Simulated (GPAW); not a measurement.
Entries from a set of simulations; values are calculated unless marked as measured.

## How NaI absorbs and reflects light

Symmetry: Fm-3m, No. 225, cubic system. Conventional cell: a = 6.473 Å, b = 6.473 Å, c = 6.473 Å, α = 90.00°, β = 90.00°, γ = 90.00°. Nearest to I lie 6 Na at 3.24 Å. Na has 6 I at 3.24 Å nearest. Farther neighbours and most contacts between anions are not listed.

```
I Na
1.0
     0.00000    3.23640    3.23640
     3.23640    0.00000    3.23640
     3.23640    3.23640    0.00000
I Na
1 1
Direct
  0.50000 0.50000 0.50000
  0.00000 0.00000 0.00000
```

| Quantity | Value |
| --- | --- |
| method | DFT, PBE, plane-wave PAW (GPAW data sets), scalar-relativistic, RPA, optical limit (and 2 further levels or steps) |
| program | GPAW 26.7.0 |
| settings of one run | response mesh 9×9×9, line width 0.15 eV, local field cutoff 50 eV, cutoff 500 eV, RPA kernel |
| cost | 3 runs, 65 s in all on 1 thread of Arm Neoverse V2, shared host (the runs of this entry) |
| notes | Excitons and phonon-assisted transitions are missing; PBE gaps are as a rule too small, which pulls the onset down and ε∞ up. Distinct maxima of Im ε, read by a parabola through the highest points, lie at 5.82 eV (5.0), 8.28 eV (3.5) and 9.26 eV (2.9). Spin-orbit coupling is left out although heavy atoms are present. |
| electronic dielectric constant ε∞, mean over x, y and z (by symmetry where fewer were run) (RPA) | 3.04 |
| main peak of Im epsilon, first axis | 5.82 eV |

At this level (PBE, RPA) NaI has ε∞ = 3.04 and n = 1.75 at 1550 nm, and Im ε peaks at 5.8 eV. On the mesh the gap is 3.66 eV and the least direct gap 3.66 eV.

[Machine, clock and banner lines and Python warnings are left out of the logs.]

[Logs are printed without paths, hosts, clocks, repeated set-up lines and the standing remarks that a program may print on its own settings, such as how far it seeks lower states.]

[Hosts, paths, dates, database ids (printed as entryN), source tags and the programs' standing remarks are cut or masked in the printed files.]
